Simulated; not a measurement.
## Si3N4 (P6_3/m): Nb_Si, q = 0

Aim: the structure, spin and electronic states of Nb_Si in Si3N4 (P6_3/m) with charge 0. The model is a cell of 126 host atoms with 1 Si taken out and 1 Nb put in.

Program: an electronic-structure code. Level of theory: plane-wave PAW DFT, PBEsol; relaxation and single points of a defect supercell. Results are calculated unless marked as measured.

**1. Starting point**

The cell holds 126 atoms: 53 Si, 72 N and 1 Nb. Its edges and angles: a = 13.206 Å, b = 13.206 Å, c = 8.731 Å, α = 90.0°, β = 90.0°, γ = 120.0°. It derives from Si3N4 (space group P6_3/m). Nearest the centre at fractional (0.353, 0.473, 0.583): Nb44 at 0.00 Å, N62 at 1.73 Å, N113 at 1.74 Å, N71 at 1.74 Å, N67 at 1.74 Å, Si86 at 2.91 Å, Si2 at 2.91 Å, Si56 at 3.00 Å.

Screening for the image-charge correction: ε∞ = (4.29, 4.29, 4.37), ε0 = (8.29, 8.29, 8.25), from a response run on this crystal (DFPT, PBEsol) at that run's own cell.

The cell's shortest repeat is 8.7 Å.

The total moment is held at 1 μB.

**2. Geometry, PBEsol**

Each atom starts 0.05 Å or so off its site in a random direction: a symmetric start keeps its symmetry, and would miss off-centre moves and Jahn–Teller distortions. Forces are taken at one point at (¼, ¼, ¼). The electron count is odd, so at least one spin is unpaired; this run locks the moment at 1 μB.

q0_M1.relax/input.yaml

```yaml
crystal:
  lattice:
    - [11.43668588, 6.60297367, 0.0]
    - [-11.43668588, 6.60297367, 0.0]
    - [0.0, 0.0, 8.73076733]
  atoms:
    - { symbol: Si, position: [0.01950046, 0.80655545, 0.25] }
    - { symbol: Si, position: [0.3528338, 0.47322211, 0.25] }
    - { symbol: Si, position: [0.68616713, 0.13988878, 0.25] }
    - { symbol: Si, position: [0.21294502, 0.01950046, 0.08333333] }
    - { symbol: Si, position: [0.54627835, 0.68616713, 0.08333333] }
    - { symbol: Si, position: [0.87961168, 0.3528338, 0.08333333] }
    - { symbol: Si, position: [0.13988878, 0.45372165, 0.08333333] }
    - { symbol: Si, position: [0.47322211, 0.12038832, 0.08333333] }
    - { symbol: Si, position: [0.80655545, 0.78705498, 0.08333333] }
    - { symbol: Si, position: [0.19344455, 0.21294502, 0.25] }
    - { symbol: Si, position: [0.52677789, 0.87961168, 0.25] }
    - { symbol: Si, position: [0.86011122, 0.54627835, 0.25] }
    - { symbol: Si, position: [0.12038832, 0.6471662, 0.25] }
    - { symbol: Si, position: [0.45372165, 0.31383287, 0.25] }
    - { symbol: Si, position: [0.78705498, 0.98049954, 0.25] }
    - { symbol: Si, position: [0.31383287, 0.86011122, 0.08333333] }
    - { symbol: Si, position: [0.6471662, 0.52677789, 0.08333333] }
    - { symbol: Si, position: [0.98049954, 0.19344455, 0.08333333] }
    - { symbol: "N", position: [0.0, 0.66666667, 0.25] }
    - { symbol: "N", position: [0.33333333, 0.33333333, 0.25] }
    - { symbol: "N", position: [0.66666667, 0.0, 0.25] }
    - { symbol: "N", position: [0.0, 0.33333333, 0.08333333] }
    - { symbol: "N", position: [0.33333333, 0.0, 0.08333333] }
    - { symbol: "N", position: [0.66666667, 0.66666667, 0.08333333] }
    - { symbol: "N", position: [0.21345843, 0.45653274, 0.25] }
    - { symbol: "N", position: [0.54679176, 0.12319941, 0.25] }
    - { symbol: "N", position: [0.8801251, 0.78986608, 0.25] }
    - { symbol: "N", position: [0.09025902, 0.8801251, 0.08333333] }
    - { symbol: "N", position: [0.42359235, 0.54679176, 0.08333333] }
    - { symbol: "N", position: [0.75692569, 0.21345843, 0.08333333] }
    - { symbol: "N", position: [0.12319941, 0.57640765, 0.08333333] }
    - { symbol: "N", position: [0.45653274, 0.24307431, 0.08333333] }
    - { symbol: "N", position: [0.78986608, 0.90974098, 0.08333333] }
    - { symbol: "N", position: [0.21013392, 0.09025902, 0.25] }
    - { symbol: "N", position: [0.54346726, 0.75692569, 0.25] }
    - { symbol: "N", position: [0.87680059, 0.42359235, 0.25] }
    - { symbol: "N", position: [0.1198749, 0.21013392, 0.08333333] }
    - { symbol: "N", position: [0.45320824, 0.87680059, 0.08333333] }
    - { symbol: "N", position: [0.78654157, 0.54346726, 0.08333333] }
    - { symbol: "N", position: [0.24307431, 0.78654157, 0.25] }
    - { symbol: "N", position: [0.57640765, 0.45320824, 0.25] }
    - { symbol: "N", position: [0.90974098, 0.1198749, 0.25] }
    - { symbol: Si, position: [0.01950046, 0.80655545, 0.58333333] }
    - { symbol: Nb, position: [0.3528338, 0.47322211, 0.58333333], spin: 1.0 }
    - { symbol: Si, position: [0.68616713, 0.13988878, 0.58333333] }
    - { symbol: Si, position: [0.21294502, 0.01950046, 0.41666667] }
    - { symbol: Si, position: [0.54627835, 0.68616713, 0.41666667] }
    - { symbol: Si, position: [0.87961168, 0.3528338, 0.41666667] }
    - { symbol: Si, position: [0.13988878, 0.45372165, 0.41666667] }
    - { symbol: Si, position: [0.47322211, 0.12038832, 0.41666667] }
    - { symbol: Si, position: [0.80655545, 0.78705498, 0.41666667] }
    - { symbol: Si, position: [0.19344455, 0.21294502, 0.58333333] }
    - { symbol: Si, position: [0.52677789, 0.87961168, 0.58333333] }
    - { symbol: Si, position: [0.86011122, 0.54627835, 0.58333333] }
    - { symbol: Si, position: [0.12038832, 0.6471662, 0.58333333] }
    - { symbol: Si, position: [0.45372165, 0.31383287, 0.58333333] }
    - { symbol: Si, position: [0.78705498, 0.98049954, 0.58333333] }
    - { symbol: Si, position: [0.31383287, 0.86011122, 0.41666667] }
    - { symbol: Si, position: [0.6471662, 0.52677789, 0.41666667] }
    - { symbol: Si, position: [0.98049954, 0.19344455, 0.41666667] }
    - { symbol: "N", position: [0.0, 0.66666667, 0.58333333] }
    - { symbol: "N", position: [0.33333333, 0.33333333, 0.58333333] }
    - { symbol: "N", position: [0.66666667, 0.0, 0.58333333] }
    - { symbol: "N", position: [0.0, 0.33333333, 0.41666667] }
    - { symbol: "N", position: [0.33333333, 0.0, 0.41666667] }
    - { symbol: "N", position: [0.66666667, 0.66666667, 0.41666667] }
    - { symbol: "N", position: [0.21345843, 0.45653274, 0.58333333] }
    - { symbol: "N", position: [0.54679176, 0.12319941, 0.58333333] }
    - { symbol: "N", position: [0.8801251, 0.78986608, 0.58333333] }
    - { symbol: "N", position: [0.09025902, 0.8801251, 0.41666667] }
    - { symbol: "N", position: [0.42359235, 0.54679176, 0.41666667] }
    - { symbol: "N", position: [0.75692569, 0.21345843, 0.41666667] }
    - { symbol: "N", position: [0.12319941, 0.57640765, 0.41666667] }
    - { symbol: "N", position: [0.45653274, 0.24307431, 0.41666667] }
    - { symbol: "N", position: [0.78986608, 0.90974098, 0.41666667] }
    - { symbol: "N", position: [0.21013392, 0.09025902, 0.58333333] }
    - { symbol: "N", position: [0.54346726, 0.75692569, 0.58333333] }
    - { symbol: "N", position: [0.87680059, 0.42359235, 0.58333333] }
    - { symbol: "N", position: [0.1198749, 0.21013392, 0.41666667] }
    - { symbol: "N", position: [0.45320824, 0.87680059, 0.41666667] }
    - { symbol: "N", position: [0.78654157, 0.54346726, 0.41666667] }
    - { symbol: "N", position: [0.24307431, 0.78654157, 0.58333333] }
    - { symbol: "N", position: [0.57640765, 0.45320824, 0.58333333] }
    - { symbol: "N", position: [0.90974098, 0.1198749, 0.58333333] }
    - { symbol: Si, position: [0.01950046, 0.80655545, 0.91666667] }
    - { symbol: Si, position: [0.3528338, 0.47322211, 0.91666667] }
    - { symbol: Si, position: [0.68616713, 0.13988878, 0.91666667] }
    - { symbol: Si, position: [0.21294502, 0.01950046, 0.75] }
    - { symbol: Si, position: [0.54627835, 0.68616713, 0.75] }
    - { symbol: Si, position: [0.87961168, 0.3528338, 0.75] }
    - { symbol: Si, position: [0.13988878, 0.45372165, 0.75] }
    - { symbol: Si, position: [0.47322211, 0.12038832, 0.75] }
    - { symbol: Si, position: [0.80655545, 0.78705498, 0.75] }
    - { symbol: Si, position: [0.19344455, 0.21294502, 0.91666667] }
    - { symbol: Si, position: [0.52677789, 0.87961168, 0.91666667] }
    - { symbol: Si, position: [0.86011122, 0.54627835, 0.91666667] }
    - { symbol: Si, position: [0.12038832, 0.6471662, 0.91666667] }
    - { symbol: Si, position: [0.45372165, 0.31383287, 0.91666667] }
    - { symbol: Si, position: [0.78705498, 0.98049954, 0.91666667] }
    - { symbol: Si, position: [0.31383287, 0.86011122, 0.75] }
    - { symbol: Si, position: [0.6471662, 0.52677789, 0.75] }
    - { symbol: Si, position: [0.98049954, 0.19344455, 0.75] }
    - { symbol: "N", position: [0.0, 0.66666667, 0.91666667] }
    - { symbol: "N", position: [0.33333333, 0.33333333, 0.91666667] }
    - { symbol: "N", position: [0.66666667, 0.0, 0.91666667] }
    - { symbol: "N", position: [0.0, 0.33333333, 0.75] }
    - { symbol: "N", position: [0.33333333, 0.0, 0.75] }
    - { symbol: "N", position: [0.66666667, 0.66666667, 0.75] }
    - { symbol: "N", position: [0.21345843, 0.45653274, 0.91666667] }
    - { symbol: "N", position: [0.54679176, 0.12319941, 0.91666667] }
    - { symbol: "N", position: [0.8801251, 0.78986608, 0.91666667] }
    - { symbol: "N", position: [0.09025902, 0.8801251, 0.75] }
    - { symbol: "N", position: [0.42359235, 0.54679176, 0.75] }
    - { symbol: "N", position: [0.75692569, 0.21345843, 0.75] }
    - { symbol: "N", position: [0.12319941, 0.57640765, 0.75] }
    - { symbol: "N", position: [0.45653274, 0.24307431, 0.75] }
    - { symbol: "N", position: [0.78986608, 0.90974098, 0.75] }
    - { symbol: "N", position: [0.21013392, 0.09025902, 0.91666667] }
    - { symbol: "N", position: [0.54346726, 0.75692569, 0.91666667] }
    - { symbol: "N", position: [0.87680059, 0.42359235, 0.91666667] }
    - { symbol: "N", position: [0.1198749, 0.21013392, 0.75] }
    - { symbol: "N", position: [0.45320824, 0.87680059, 0.75] }
    - { symbol: "N", position: [0.78654157, 0.54346726, 0.75] }
    - { symbol: "N", position: [0.24307431, 0.78654157, 0.91666667] }
    - { symbol: "N", position: [0.57640765, 0.45320824, 0.91666667] }
    - { symbol: "N", position: [0.90974098, 0.1198749, 0.91666667] }
  host:
    repeats: [1, 1, 3]
    atoms:
      - { symbol: Si, position: [0.01950046, 0.80655545, 0.75] }
      - { symbol: Si, position: [0.3528338, 0.47322211, 0.75] }
      # ... 40 more atoms of the perfect host
basis:
  ecutwfc: 420
  xc_grid: 2
hamiltonian:
  xc: pbesol
  pseudopotentials: { kind: paw, paw: { folder: soft_1 }, xc_functional: pbe }
kpoints:
  mp_grid: { grid: [1, 1, 1], shift: [0.25, 0.25, 0.25] }
magnetization:
  spin_polarized: true
  initial_magnetization: 1
  spin_locking: { lock_magnetization: hard }
scf:
  occupations: { method: fixed }
  max_iter: 100
output:
  forces: true
  charged_corrections:
    epsilon: [4.29, 4.29, 4.37]
    static_epsilon: [8.29, 8.29, 8.25]
    defect_position: [0.352834, 0.473222, 0.583333]
relax:
  f_tol: 0.02
  max_steps: 80
  random_displacement: { amplitude: 0.05, seed: 4685 }
checkpoint:
  write: "../q0_M1.relax.run"
  compress: false
  write_wavefunctions: true
  write_every: 100000
```

Launch:

```
$ dft run input.yaml --threads 4 --pin off --max-ram 15073MiB --backend cpu --events-out ev --progress --plain --runs-dir out
```

Numbers of over 12 decimals in the logs are rounded to 6 here.

Output:

```text
[... repeated set-up lines and file paths are left out, and long positions are rounded to six places ...]
Engine: dft, aarch64-unknown-linux-gnu
Pseudopotentials: kind: paw
Pseudopotential: Si, paw, valence charge 4, recommended cutoff 420 eV (normal), soft_1/Si.paw
Pseudopotential: N, paw, valence charge 5, recommended cutoff 420 eV (normal), soft_1/N.paw
Pseudopotential: Nb, paw, valence charge 13, recommended cutoff 420 eV (normal), soft_1/Nb.paw
Functional definition: PBEsol
  exchange = pbesol_x
  correlation = pbesol_c
Crystal: 126 atoms, lattice volume = 1318.628 Å³
Basis set: ecut = 420 eV, 25805 PW (Γ), exchange–correlation on 180×180×120 points (8 copies of the dense FFT grid, shifted against one another)
Bands: 419, of which v1, the nominal top of the filled ones, is band 293 counted from 1 (292 counted from 0)
Symmetry: 1 space group operations
k-points: 1
Non-local potential: Si, projectors of the file, l = 0: 2, l = 1: 2, l = 2: 1
Non-local potential: N, projectors of the file, l = 0: 2, l = 1: 2, l = 2: 1
Non-local potential: Nb, projectors of the file, l = 0: 3, l = 1: 2, l = 2: 2, l = 3: 1
PAW form: soft (Blöchl's): semilocal exchange-correlation on the pseudo side does not see the compensation charge
PAW frozen core: Si, regenerated for the run's functional, and the local potential with it (the file was generated under x = pbe(κ = 0.804, μ = 0.219515), c = pbe(β = 0.066725))
PAW frozen core: N, regenerated for the run's functional, and the local potential with it (the file was generated under x = pbe(κ = 0.804, μ = 0.219515), c = pbe(β = 0.066725))
PAW frozen core: Nb, regenerated for the run's functional, and the local potential with it (the file was generated under x = pbe(κ = 0.804, μ = 0.219515), c = pbe(β = 0.066725))
PAW one-centre angular grid: Si, 110 points (default); XC on 64 Gauss nodes
PAW one-centre angular grid: N, 110 points (default); XC on 64 Gauss nodes
PAW one-centre angular grid: Nb, 590 points (default); XC on 64 Gauss nodes
Initial density: superposition of atomic densities (chi_scale 0.1, normalization cell, long waves kept (reshape's long-wave potential 0.35 eV rms))
Starting moments: Σ|m| = 1 μB on 1 of 126 sites
Initial wavefunctions: pseudopotential atomic-orbital guess
Functional: x = pbesol(κ = 0.804, μ = 0.123457), c = pbesol(β = 0.046)
SCF iter   1: F=—  HF=-64926.392705 eV  |F-HF|=—  |Δ(HF+E_count)|=         —  Δρ=7.42e-2 (↑7.41e-2 ↓7.42e-2)  dr2=3.08e2  dr2_m=2.08e-1  M=1.000 μB ∫|m|=1.057 μB  β_m=0.30  ethr=3.10e-3  ⟨swp⟩=6.0  Hψ=3314  notcnv=0  defer=248
preconditioner: auto → Resta (q_TF=auto, 2.383 Å⁻¹)  ε∞=3.6  [insulator: Δε(μ)=0.633 eV  Ē_g=15.224 eV  n_scr=282 (ndim 8)  ℏωp=24.6 eV  f_vac=0.010  ε∞_Penn≈3.6]
spin=Collinear: Resta preconditioning applied to the charge; magnetization (m = ρ↑ − ρ↓) channel mixes plain (no charge-response kernel on spin).
SCF iter   2: F=—  HF=-64852.069039 eV  |F-HF|=—  |Δ(HF+E_count)|=    7.43e1  Δρ=3.82e-2 (↑3.80e-2 ↓3.82e-2)  dr2=8.09e1  dr2_m=1.07e-1  M=1.000 μB ∫|m|=1.063 μB  β_m=0.44  ethr=3.10e-3  ⟨swp⟩=3.0  Hψ=1445  notcnv=0  defer=247
SCF iter   3: F=—  HF=-64829.120477 eV  |F-HF|=—  |Δ(HF+E_count)|=    2.29e1  Δρ=1.38e-2 (↑1.38e-2 ↓1.38e-2)  dr2=5.39e0  dr2_m=2.67e-2  M=1.000 μB ∫|m|=1.063 μB  β_m=0.67  ethr=3.10e-3  ⟨swp⟩=4.0  Hψ=2060  notcnv=0  defer=247
SCF iter   4: F=—  HF=-64828.320469 eV  |F-HF|=—  |Δ(HF+E_count)|=   8.00e-1  Δρ=3.08e-3 (↑3.08e-3 ↓2.77e-3)  dr2=5.17e-1  dr2_m=2.57e-3  M=1.000 μB ∫|m|=1.078 μB  β_m=0.62  ethr=9.22e-4  ⟨swp⟩=3.5  Hψ=1316  notcnv=0  defer=248
SCF iter   5: F=—  HF=-64828.270034 eV  |F-HF|=—  |Δ(HF+E_count)|=   5.04e-2  Δρ=8.28e-4 (↑8.28e-4 ↓8.26e-4)  dr2=3.75e-2  dr2_m=2.84e-5  M=1.000 μB ∫|m|=1.075 μB  β_m=0.81  ethr=8.84e-5  ⟨swp⟩=5.0  Hψ=1199  notcnv=0  defer=249
SCF iter   6: F=—  HF=-64828.295805 eV  |F-HF|=—  |Δ(HF+E_count)|=   2.58e-2  Δρ=4.17e-4 (↑4.17e-4 ↓4.15e-4)  dr2=1.04e-2  dr2_m=3.99e-6  M=1.000 μB ∫|m|=1.077 μB  β_m=0.81  ethr=6.42e-6  ⟨swp⟩=2.0  Hψ=1293  notcnv=0  defer=249
SCF iter   7: F=—  HF=-64828.299989 eV  |F-HF|=—  |Δ(HF+E_count)|=   4.18e-3  Δρ=1.78e-4 (↑1.78e-4 ↓1.76e-4)  dr2=1.59e-3  dr2_m=8.11e-7  M=1.000 μB ∫|m|=1.077 μB  β_m=0.79  ethr=1.78e-6  ⟨swp⟩=2.5  Hψ=1152  notcnv=0  defer=249
SCF iter   8: F=—  HF=-64828.300425 eV  |F-HF|=—  |Δ(HF+E_count)|=   4.36e-4  Δρ=4.79e-5 (↑4.76e-5 ↓4.79e-5)  dr2=1.77e-4  dr2_m=1.53e-7  M=1.000 μB ∫|m|=1.077 μB  β_m=0.90  ethr=2.72e-7  ⟨swp⟩=2.0  Hψ=1220  notcnv=0  defer=249
SCF iter   9: F=—  HF=-64828.300740 eV  |F-HF|=—  |Δ(HF+E_count)|=   3.14e-4  Δρ=3.34e-5 (↑3.33e-5 ↓3.34e-5)  dr2=5.95e-5  dr2_m=2.07e-8  M=1.000 μB ∫|m|=1.077 μB  β_m=0.76  ethr=3.03e-8  ⟨swp⟩=2.0  Hψ=1173  notcnv=0  defer=249
SCF iter  10: F=-64828.300750 eV  HF=-64828.300748 eV  |F-HF|=2.05e-6  |Δ(HF+E_count)|=   8.43e-6  Δρ=6.98e-6 (↑6.98e-6 ↓6.85e-6)  dr2=2.62e-6  dr2_m=2.87e-9  M=1.000 μB ∫|m|=1.077 μB  ethr=1.71e-9  ⟨swp⟩=2.5  Hψ=2600  notcnv=0
SCF 1 converged in 10 iterations: F = -64828.300750 eV  dr2 = 2.62e-6
  greatest PAW one-centre occupation: 0.998 electrons in one spin orbital (limit 2), on the Nb atom at site 43 (counted from 0), in its partial waves of l = 0
relax step   1: F+E_penalty+E_count = -64828.30075007 eV  Δ(F+E_penalty+E_count) = +0.000e0 eV  max|allowed force component| = 6.863e0 eV/Å  Δτ_max = 0.0000 Å  (10 SCF iters, dr2 threshold 1.00e-5 eV, accepted)
[...]
relax step   2: F+E_penalty+E_count = -64833.50802070 eV  Δ(F+E_penalty+E_count) = -5.207e0 eV  max|allowed force component| = 1.965e0 eV/Å  Δτ_max = 0.1425 Å  (6 SCF iters, dr2 threshold 1.00e-4 eV, accepted)
relax step   3: F+E_penalty+E_count = -64835.16752126 eV  Δ(F+E_penalty+E_count) = -1.660e0 eV  max|allowed force component| = 1.049e0 eV/Å  Δτ_max = 0.2000 Å  (6 SCF iters, dr2 threshold 1.00e-4 eV, accepted)
relax step   4: F+E_penalty+E_count = -64835.26142528 eV  Δ(F+E_penalty+E_count) = -9.390e-2 eV  max|allowed force component| = 4.641e-1 eV/Å  Δτ_max = 0.1005 Å  (5 SCF iters, dr2 threshold 9.02e-5 eV, accepted)
relax step   5: F+E_penalty+E_count = -64835.28355562 eV  Δ(F+E_penalty+E_count) = -2.213e-2 eV  max|allowed force component| = 3.044e-1 eV/Å  Δτ_max = 0.0452 Å  (5 SCF iters, dr2 threshold 4.21e-5 eV, accepted)
relax step   6: F+E_penalty+E_count = -64835.29167601 eV  Δ(F+E_penalty+E_count) = -8.120e-3 eV  max|allowed force component| = 4.686e-2 eV/Å  Δτ_max = 0.0251 Å  (5 SCF iters, dr2 threshold 1.81e-5 eV, accepted)
[...]
relax step   7: F+E_penalty+E_count = -64835.29212404 eV  Δ(F+E_penalty+E_count) = -4.480e-4 eV  max|allowed force component| = 1.724e-2 eV/Å  Δτ_max = 0.0079 Å  (6 SCF iters, accepted)
NSCF: frozen V_eff on 1 k-points
the band table was solved once a step of the walk had ended and its energy, with any forces and stress, was formed, with the checks that follow a solve (4455 applications of the Hamiltonian). They found nothing against the state; [...]
SCF converged after 6 iterations
Stability checked in part: among states of this total moment the steps that led to this state did not find it unstable. No probe was made; neither looks for a lower state of another moment (fixed_total_moment; see scf.lower_state_search)
Magnetization: 1.0000 μB (293.0000 up, 292.0000 down)
Absolute magnetization: 1.0976 μB (∫|ρ↑−ρ↓|, with the PAW one-centre terms)
Spin contamination: 0.0024 ħ² per cell (⟨S²⟩ above its minimum at these occupations)
Per-site moments (μB) at R_I (Å): [(4.5600774766621874e-5, 0.712454), (0.00490777, 0.696913), (4.160195520197411e-5, 0.711292), [... 123 left out ...]
Free energy (F): -64835.292124 eV
Harris-Foulkes:  -64835.292124 eV  (|F-HF|=5.18e-9)
Internal energy: -64835.292124 eV  (E = F + TS)
E sigma→0 (E₀):  -64835.292124 eV
Fermi energy:    10.595959 (↑ 10.595959, ↓ 8.026225) eV
--- Per-component energies (eV) ---
  E_band       = 362.766576
  E_kinetic    = 12298.475849
  E_local      = -19520.342438  (includes V_loc(G=0)·N_el)
  E_nonlocal   = 3750.664864
  E_hartree    = 6920.450355
  E_xc         = -7487.331450
  E_vxc        = -8289.713610  (∫ρ·V_xc dr)
  E_paw        = -38325.410363  (= ΣΔE_a)
  E_vpaw       = -1717.283313  (= ΣTr[D̂ρ^β])
  E_aug_tail   = 0.064735  (compensation charges beyond the density's cutoff)
  E_ewald      = -22475.748219
  E_core_change = 3.884541  (= ΣΔE_core)
  E_smearing   = -0.000000  (= −TS)
  E_closure    = 0.000000  (closes the sum)
  Σ components = -64835.292124   (vs F -64835.292124, Δ=0.00e0)
--- Forces (eV/Å), atoms counted from 1 ---
  atom   1  Si     0.00049002    -0.00144469    -0.00114074
  atom   2  Si     0.00052045     0.00212581    -0.01122301
  [... 41 atoms left out ...]
  atom  44  Nb     0.00523515     0.01723882     0.00212244
  [... 2 atoms left out ...]
  atom  47  Si     0.00444789    -0.00200239     0.00572408
  [... 4 atoms left out ...]
  atom  52  Si     0.00253232     0.00120644    -0.00064657
  [... 3 atoms left out ...]
  atom  56  Si    -0.00065587    -0.00365603     0.00019536
  [... 5 atoms left out ...]
  atom  62  N      0.00709718    -0.00110882    -0.00150592
  [... 4 atoms left out ...]
  atom  67  N     -0.00990939    -0.01136589    -0.00008140
  [... 3 atoms left out ...]
  atom  71  N      0.00229038    -0.00296279     0.00604417
  [... 14 atoms left out ...]
  atom  86  Si     0.00146002     0.00286758     0.01154102
  [... 26 atoms left out ...]
  atom 113  N      0.00191090    -0.00251211    -0.00737277
  [... 13 atoms left out ...]
  max |Σ_I F_I| component: 1.39e-4 eV/Å
--- Band table (eV) ---
  k-point 0 ↑: bands = ["-45.7172", "-22.2819", "-22.0579", "-21.9654", [... 411 left out ...] "17.2474", "17.2771", "17.3112", "17.3189"]
  k-point 0 ↓: bands = ["-45.3142", "-22.0196", "-21.6751", "-21.2692", [... 411 left out ...] "17.2517", "17.2835", "17.3162", "17.3225"]
--- Relaxed structure (7 steps of the walk, 7 accepted, 0 SCFs on fresh bases) ---
  F+E_penalty+E_count = -64835.29212404 eV   max|allowed force component| = 1.724e-2 eV/Å
  atoms:
    - { symbol: Si, position: [0.018961, 0.805484, 0.249175] }
    - { symbol: Si, position: [0.350739, 0.473011, 0.242687] }
    [... 41 atoms left out ...]
    - { symbol: Nb, position: [0.372905, 0.479452, 0.583318] }
    [... 2 atoms left out ...]
    - { symbol: Si, position: [0.552490, 0.692723, 0.412914] }
    [... 4 atoms left out ...]
    - { symbol: Si, position: [0.188195, 0.204393, 0.583416] }
    [... 3 atoms left out ...]
    - { symbol: Si, position: [0.454984, 0.307939, 0.583394] }
    [... 5 atoms left out ...]
    - { symbol: N, position: [0.330097, 0.314497, 0.583483] }
    [... 4 atoms left out ...]
    - { symbol: N, position: [0.210604, 0.459461, 0.583385] }
    [... 3 atoms left out ...]
    - { symbol: N, position: [0.433668, 0.555969, 0.390017] }
    [... 14 atoms left out ...]
    - { symbol: Si, position: [0.350716, 0.472998, 0.924037] }
    [... 26 atoms left out ...]
    - { symbol: N, position: [0.433611, 0.555939, 0.776687] }
    [... 13 atoms left out ...]
```

Wall time 7.1 min (4 threads of Arm Neoverse V1, shared host); peak memory 5.6 GiB.

[end of part 1 of 2]

[Logs are printed without paths, hosts, clocks, repeated set-up lines and the standing remarks that a program may print on its own settings, such as how far it seeks lower states.]

[Hosts, paths, dates, database ids (printed as entryN), source tags and the programs' standing remarks are cut or masked in the printed files.]

[A defect's name tells the site on which it was built; relaxed atoms can leave that site.]

[For some hosts the program warned that the k-mesh of the response run may be too coarse for force constants and the static dielectric constant; such warnings are not shown here.]
